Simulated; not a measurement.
# V_Li in Li6MgBr8 (Fm-3m): charge-transition levels and formation energies

Wanted: the transition levels of a substitutional impurity in Li6MgBr8 (Fm-3m), from a cell of 60 host atoms with 1 Li taken out and 1 V put in.

Program: an electronic-structure code. Level of theory: place-levels on PBEsol runs: charge-transition levels and formation energies with image-charge correction and potential alignment at the atomic sites. Results are calculated unless marked as measured.

This is a report of a sequence of runs, with most program output left out.

In doubt: warnings of the run leave room for a lower electronic state (in some of the runs), so energies may not be the lowest and differences between runs may mislead.

## (1) Set-up

The cell holds 60 atoms: 23 Li, 1 V, 4 Mg and 32 Br. Its edges and angles: a = 10.847 Å, b = 10.847 Å, c = 10.847 Å, α = 90.0°, β = 90.0°, γ = 90.0°. It derives from Li6MgBr8 (space group Fm-3m). Nearest the centre at fractional (0.250, 0.500, 0.750): V2 at 0.00 Å, Br30 at 2.71 Å, Br33 at 2.71 Å, Br54 at 2.71 Å, Br52 at 2.71 Å, Br46 at 2.71 Å, Br42 at 2.71 Å, Li22 at 3.84 Å.

The host's dielectric constants go in as inputs: 3.52 for the electrons alone, 11.03 with the ions, computed on the host (DFPT, PBEsol).

The cell's shortest repeat is 10.8 Å.

## (2) Charge states

A transition level is the Fermi level at which two charge states cost the same, so each charge needs its own total energy, at its own relaxed structure.

Each atom starts 0.05 Å or so off its site in a random direction: a symmetric start keeps its symmetry, and would miss off-centre moves and Jahn–Teller distortions. Forces are taken at the zone centre alone. The cell holds 1 electron fewer than the neutral one, with a uniform background that keeps it neutral on the whole. The electron count is odd, so at least one spin is unpaired; this run locks the moment at 1 μB.

One state's input; the others differ in charge, spin, start and seed, and in occupations where the table says so.

Contents of qp1_M1.relax/input.yaml:

```yaml
crystal:
  lattice:
    - [10.84714588, 0.0, 0.0]
    - [0.0, 10.84714588, 0.0]
    - [0.0, 0.0, 10.84714588]
  atoms:
    - { symbol: Li, position: [0.25, 0.0, 0.25] }
    - { symbol: V, position: [0.25, 0.5, 0.75], spin: 1.0 }
[... 3 atom lines left out ...]
    - { symbol: Li, position: [0.0, 0.75, 0.75] }
    - { symbol: Li, position: [0.5, 0.25, 0.75] }
[... 1 atom line left out ...]
    - { symbol: Li, position: [0.0, 0.25, 0.75] }
[... 2 atom lines left out ...]
    - { symbol: Li, position: [0.5, 0.75, 0.75] }
[... 4 atom lines left out ...]
    - { symbol: Li, position: [0.25, 0.25, 0.0] }
    - { symbol: Li, position: [0.25, 0.75, 0.5] }
[... 2 atom lines left out ...]
    - { symbol: Li, position: [0.25, 0.25, 0.5] }
    - { symbol: Li, position: [0.25, 0.75, 0.0] }
[... 3 atom lines left out ...]
    - { symbol: Mg, position: [0.0, 0.5, 0.5] }
[... 1 atom line left out ...]
    - { symbol: Mg, position: [0.5, 0.5, 0.0] }
[... 1 atom line left out ...]
    - { symbol: Br, position: [0.25, 0.75, 0.75] }
[... 2 atom lines left out ...]
    - { symbol: Br, position: [0.25, 0.25, 0.75] }
[... 4 atom lines left out ...]
    - { symbol: Br, position: [0.0, 0.74494824, 0.5] }
[... 1 atom line left out ...]
    - { symbol: Br, position: [0.5, 0.74494824, 0.0] }
[... 1 atom line left out ...]
    - { symbol: Br, position: [0.25505176, 0.5, 0.0] }
[... 3 atom lines left out ...]
    - { symbol: Br, position: [0.24494824, 0.5, 0.5] }
[... 5 atom lines left out ...]
    - { symbol: Br, position: [0.5, 0.5, 0.75505176] }
[... 1 atom line left out ...]
    - { symbol: Br, position: [0.0, 0.5, 0.74494824] }
[... 4 atom lines left out ...]
    - { symbol: Br, position: [0.5, 0.25505176, 0.0] }
    - { symbol: Br, position: [0.5, 0.75505176, 0.5] }
  host:
    repeats: [1, 1, 1]
    atoms:
      - { symbol: Li, position: [0.25, 0.0, 0.25] }
      - { symbol: Li, position: [0.25, 0.5, 0.75] }
      # ... 58 more atoms of the perfect host
total_charge: 1
basis:
  ecutwfc: 420
  xc_grid: 2
hamiltonian:
  xc: pbesol
kpoints:
  mp_grid: { grid: [1, 1, 1] }
magnetization:
  spin_polarized: true
  initial_magnetization: 1
  spin_locking: { lock_magnetization: hard }
scf:
  occupations: { method: fixed }
  max_iter: 100
output:
  forces: true
  charged_corrections:
    epsilon: 3.52
    static_epsilon: 11.03
    defect_position: [0.25, 0.5, 0.75]
relax:
  f_tol: 0.02
  max_steps: 80
  random_displacement: { amplitude: 0.05, seed: 1421 }
checkpoint:
  write: "../qp1_M1.relax.run"
  compress: false
  write_wavefunctions: true
  write_every: 100000
```

Launch:

```console
> dft run input.yaml --threads 4 --pin off --max-ram 6594MiB --backend cpu --events-out ev --progress --plain --runs-dir out
```

The run of this state that the levels use, under PBEsol:

Contents of qp1_M1.point/input.yaml:

```yaml
crystal:
  checkpoint: "../qp1_M1.relax.run"
  host: checkpoint
total_charge: 1
basis:
  ecutwfc: 420
  xc_grid: 2
hamiltonian:
  xc: pbesol
kpoints:
  mp_grid: { grid: [1, 1, 1] }
magnetization:
  spin_polarized: true
  initial_magnetization: 1
  spin_locking: { lock_magnetization: hard }
scf:
  occupations: { method: fermi_dirac, width: 0.01 }
  max_iter: 100
output:
  forces: true
  eigenvalues: true
  charged_corrections:
    epsilon: 3.52
    static_epsilon: 11.03
    defect_position: [0.25, 0.5, 0.75]
  eigenstates: { localisation: true }
  populations: true
  efg: {}
  band_densities: [{ bands: [v1, v1] }, { bands: [c1, c1] }]
  write_density: true
  write_potential: true
  volumetric_format: npy
  elf: true
checkpoint:
  read: "../qp1_M1.relax.run"
  write: "../qp1_M1.point.run"
  compress: false
  write_wavefunctions: false
  write_every: 100000
```

Relaxations under PBEsol at the zone centre alone; times on 4 threads of AMD EPYC 9R45, shared host:

```tsv
charge	moment (μB)	occupations	outcome	steps	largest displacement against the far atoms (Å)	time
0	0	fixed	not converged	-	-	13 s
0	0	fermi-dirac	converged	4	0.11	15 s
0	4	fixed	not converged	-	-	31 s
0	4	fermi-dirac	converged	9	0.17	56 s
0	2	fixed	converged	4	0.11	37 s
+1	1	fixed	converged	6	0.12	58 s
+1	3	fixed	converged	4	0.11	22 s
+2	0	fixed	not converged	-	-	14 s
+2	0	fermi-dirac	converged	5	0.21	21 s
+2	2	fixed	converged	5	0.20	36 s
+3	1	fixed	not converged	-	-	34 s
+3	1	fermi-dirac	converged	6	0.26	97 s
```

Single points under PBEsol at the zone centre alone; times on 4 threads of AMD EPYC 9R45, shared host:

```tsv
charge	moment (μB)	occupations	outcome	time
0	0	fermi-dirac	converged	2.6 s
0	4	fermi-dirac	converged	8.8 s
0	2	fermi-dirac	converged	25 s
+1	1	fermi-dirac	converged	9.1 s
+1	3	fermi-dirac	converged	8.2 s
+2	0	fermi-dirac	converged	2.5 s
+2	2	fermi-dirac	converged	8.9 s
+3	1	fermi-dirac	converged	9.1 s
```

Distances (Å) from V2 to the nearest atoms after relaxation with PBEsol:

```tsv
charge	moment (μB)	1.	2.	3.	4.	5.	6.
0	0	Br 2.61	Br 2.61	Br 2.61	Br 2.61	Br 2.63	Br 2.63
0	4	Br 2.63	Br 2.63	Br 2.64	Br 2.64	Br 2.88	Br 2.89
0	2	Br 2.61	Br 2.61	Br 2.61	Br 2.61	Br 2.62	Br 2.62
+1	1	Br 2.59	Br 2.59	Br 2.60	Br 2.60	Br 2.60	Br 2.60
+1	3	Br 2.60	Br 2.60	Br 2.60	Br 2.60	Br 2.60	Br 2.60
+2	0	Br 2.51	Br 2.51	Br 2.51	Br 2.51	Br 2.51	Br 2.52
+2	2	Br 2.53	Br 2.53	Br 2.53	Br 2.53	Br 2.53	Br 2.53
+3	1	Br 2.47	Br 2.47	Br 2.47	Br 2.47	Br 2.48	Br 2.48
```

## (3) place-levels, PBEsol

A charged cell interacts with its images and the background, and its potential has another zero than the host's. place-levels removes the first by a point-charge model, screened by the static dielectric constant since the ions have relaxed around the charge, and the second by comparing potentials at atoms far from the defect.

The host is a run of the defect-free crystal in the same cutoffs, grids and k-points, so that basis and sampling errors cancel in part in the differences. Chemical potentials are energies per atom of Li (bcc) and V (bcc), run with the same functional and cutoff.

Contents of levels.point.yaml:

```yaml
host:
  run: host.point.run
states: [q0.point.run, q0_M4.point.run, q0_M2.point.run, qp1_M1.point.run, qp1_M3.point.run, qp2.point.run, qp2_M2.point.run, qp3_M1.point.run]
geometry_from:
  q0.point.run: q0.relax_smeared.run
  q0_M4.point.run: q0_M4.relax_smeared.run
  q0_M2.point.run: q0_M2.relax.run
  qp1_M1.point.run: qp1_M1.relax.run
  qp1_M3.point.run: qp1_M3.relax.run
  qp2.point.run: qp2.relax_smeared.run
  qp2_M2.point.run: qp2_M2.relax.run
  qp3_M1.point.run: qp3_M1.relax_smeared.run
  host.point.run: host.relax.run
chemical_potentials:
  Li:
    energy: -202.99658
    dataset: "<sha256 of the dataset>"
  V:
    energy: -2885.290595
    dataset: "<sha256 of the dataset>"
```

Launch:

```console
> dft place-levels levels.point.yaml -- --threads 4 --pin off --max-ram 6594MiB
```

Run time: 0.43 s. Hardware: 4 threads of AMD EPYC 9R45, shared host.

Under PBEsol the gap is 4.67 eV, (+3/+2) 0.00 (with band filling), (+2/+1) 0.97, (+1/0) 3.98 eV.

Levels between the charges placed, in eV above the valence top:

```tsv
	gap (eV)	(+3/+2)	(+2/+1)	(+1/0)
PBEsol	4.67	0.00	0.97	3.98
```

Corrections by state:

```tsv
charge	moment (μB)	image terms and alignment (eV)	band filling (eV)	ε used	over the lowest of its charge, as the program ranks them, band filling apart (eV)
+3	1.0	1.895	-0.199	11.03	0.000
+2	2.0	0.945	-	11.03	0.000
+1	3.0	0.301	-	11.03	0.000
0	4.0	0.000	-	-	0.000
+2	0.0	0.938	-	11.03	0.897
+1	1.0	0.299	-	11.03	0.841
0	2.0	0.000	-	-	0.380
0	0.0	0.000	-	-	1.426
```

From the program's caveats on the states, each cut to its opening words:

- charge +3 (1 μB), +2 (2 μB), +1 (3 μB), +2, +1 (1 μB): how wide its charge is, is not read beside other atoms or cores, and a band state would take no correction
- charge +3 (1 μB), +2 (2 μB), +1 (3 μB), 0 (4 μB), +2, +1 (1 μB), 0 (2 μB), 0: its only k-point is the zone centre, where a defect's energies can be off by tenths of an eV or more
- charge +3 (1 μB): a band-filling correction moves a carrier to the host's band edge, which changes its energy by -0.199 eV
- charge +3 (1 μB), +2 (2 μB), +1 (3 μB), 0 (4 μB), +1 (1 μB), 0 (2 μB): flagged: stability check not made
- charge 0 (2 μB): its moments are held at its close (magnetization.spin_locking), by a field of 0.146 eV a Bohr magneton, and its energy and levels are of the state that this [...]
- charge 0: its displacements don't fall off away from the defect: farther atoms stand 0.012 Å off the host's places

Chemical potentials of the elements' reference phases, run alike. Formation energies (elemental references), with the Fermi level at the valence top and at the conduction bottom (gap 4.67 eV):

```tsv
charge	at valence top (eV)	at conduction bottom (eV)	correction included (eV)
+3	-0.66	13.36	1.70
+2	-0.66	8.69	0.94
+1	0.31	4.99	0.30
0	4.29	4.29	0.00
```

(Fermi level (eV), lowest formation energy (eV)): (0.00, -0.66), (0.42, 0.19), (0.85, 1.04), (1.27, 1.59), (1.70, 2.01), (2.12, 2.44), (2.55, 2.86), (2.98, 3.29), (3.40, 3.71), (3.82, 4.14), (4.25, 4.29), (4.67, 4.29)

## (4) place-levels, LDA

LDA on the same structure is run to see how far the result rests on the functional, though not on the errors that semilocal functionals share.

qp1_M1.lda/input.yaml, as its differences from qp1_M1.point/input.yaml of step 2:

```diff
@@ -8,3 +8,3 @@
 hamiltonian:
-  xc: pbesol
+  xc: lda
 kpoints:
@@ -34,4 +34,3 @@
 checkpoint:
-  read: "../qp1_M1.relax.run"
-  write: "../qp1_M1.point.run"
+  write: "../qp1_M1.lda.run"
   compress: false
```

The job ended after 21 s (4 threads; peak memory 2 GiB; 81 s of CPU time).

Contents of levels.lda.yaml:

```yaml
host:
  run: host.lda.run
states: [q0.lda.run, q0_M4.lda.run, q0_M2.lda.run, qp1_M1.lda.run, qp1_M3.lda.run, qp2.lda.run, qp2_M2.lda.run, qp3_M1.lda.run]
geometry_from:
  q0.lda.run: q0.relax_smeared.run
  q0_M4.lda.run: q0_M4.relax_smeared.run
  q0_M2.lda.run: q0_M2.relax.run
  qp1_M1.lda.run: qp1_M1.relax.run
  qp1_M3.lda.run: qp1_M3.relax.run
  qp2.lda.run: qp2.relax_smeared.run
  qp2_M2.lda.run: qp2_M2.relax.run
  qp3_M1.lda.run: qp3_M1.relax_smeared.run
  host.lda.run: host.relax.run
chemical_potentials:
  Li:
    energy: -201.638948
    dataset: "<sha256 of the dataset>"
  V:
    energy: -2860.458361
    dataset: "<sha256 of the dataset>"
```

Launch:

```console
> dft place-levels levels.lda.yaml -- --threads 4 --pin off --max-ram 6594MiB
```

Run time: 0.36 s. Hardware: 4 threads.

Under LDA the gap is 4.51 eV, (+3/+2) 0.00 (with band filling), (+2/+1) 1.09, (+1/0) 3.95 eV; the stage before (PBEsol) gave a gap of 4.67 eV and levels within 0.12 eV of these.

## (5) A changed set-up

In this try the input is made faulty on purpose, to show what that does.

Another version of the file is tried.

levels.try0.yaml is levels.point.yaml with these lines changed:

```diff
+defect_position:
+  qp1_M1.point.run: [0.75, 0.0, 0.25]
+  qp1_M3.point.run: [0.5, 0.75, 0.0]
+  qp2.point.run: [0.37, 0.62, 0.87]
+  qp2_M2.point.run: [0.5, 0.75, 0.0]
+  qp3_M1.point.run: [0.75, 0.0, 0.25]
```

Launch:

```console
> dft place-levels levels.try0.yaml -- --threads 4 --pin off --max-ram 6594MiB
```

The job ended after 0.29 s (4 threads of AMD EPYC 9R45 (Zen 5), shared host).

The change: the charge placed away from the defect.

No levels were formed: the file was rejected.

## (6) Cost and result

Levels between neighbouring charges, in eV above each run's own valence top:

```tsv
	gap (eV)	(+3/+2)	(+2/+1)	(+1/0)	CPU time a state at this stage (restarts are quicker than cold starts)
PBEsol, zone centre alone	4.67	0.00	0.97	3.98	34 s
LDA on PBEsol structures, zone centre alone	4.51	0.00	1.09	3.95	61 s
```

## (7) What came out

| Property | Result |
| --- | --- |
| gap of the host | 4.67 eV (PBEsol) |
| level (plus 3/plus 2) | 0.00 eV above the valence top (-0.20 eV above the valence top without the band-filling term) |
| level (plus 2/plus 1) | 0.97 eV above the valence top |
| level (plus 1/0) | 3.98 eV above the valence top |
| lowest of the charges placed, just above the valence top (0.02 eV) | +2 |
| lowest of the charges placed, just below the conduction bottom (0.02 eV) | 0 |
| lowest formation energy at mid-gap of the charges run, elemental references | 2.65 eV |

What this shows: Of the charges placed (0, +1, +2 and +3), the lowest changes at 0.97 eV (+2/+1) and 3.98 eV (+1/0) above the valence top, in a gap of 4.67 eV. Charges below 0 were not placed, so these runs say nothing of levels that involve them. States placed: +3 at 1 μB; +2 at 2 μB and 0 μB; +1 at 3 μB and 1 μB; 0 at 4 μB, 2 μB and 0 μB. Other spin states or structures, where not listed, weren't placed. The program finds carriers beyond a band edge of the host and adds a band-filling term at charge +3 (-0.20 eV); steps to such a charge show no bound level, and a defect level inside a band would be read the same way. Corrections reach 1.9 eV, so the cell is small for these charges and their levels are rough. V is taken at its element; compounds, which aren't counted here, bound the chemical potentials and would shift these formation energies. The host's edges are those of its k-mesh, which holds the zone centre of the supercell; an edge off that mesh would narrow the gap. Limits: sampling at the zone centre alone can move energies of charged and open-shell states by tenths of an eV or more in cells of this size; PBEsol makes the gap too small and tends to spread out bound carriers.

[Logs are printed without paths, hosts, clocks, repeated set-up lines and the standing remarks that a program may print on its own settings, such as how far it seeks lower states.]

[Hosts, paths, dates, database ids (printed as entryN), source tags and the programs' standing remarks are cut or masked in the printed files.]

[Where a table of states has a column of steps, it counts the stored structures, which are thinned; the runs took as many ionic steps or more.]

[A defect's name tells the site on which it was built; relaxed atoms can leave that site.]

[For some hosts the program warned that the k-mesh of the response run may be too coarse for force constants and the static dielectric constant; such warnings are not shown here.]
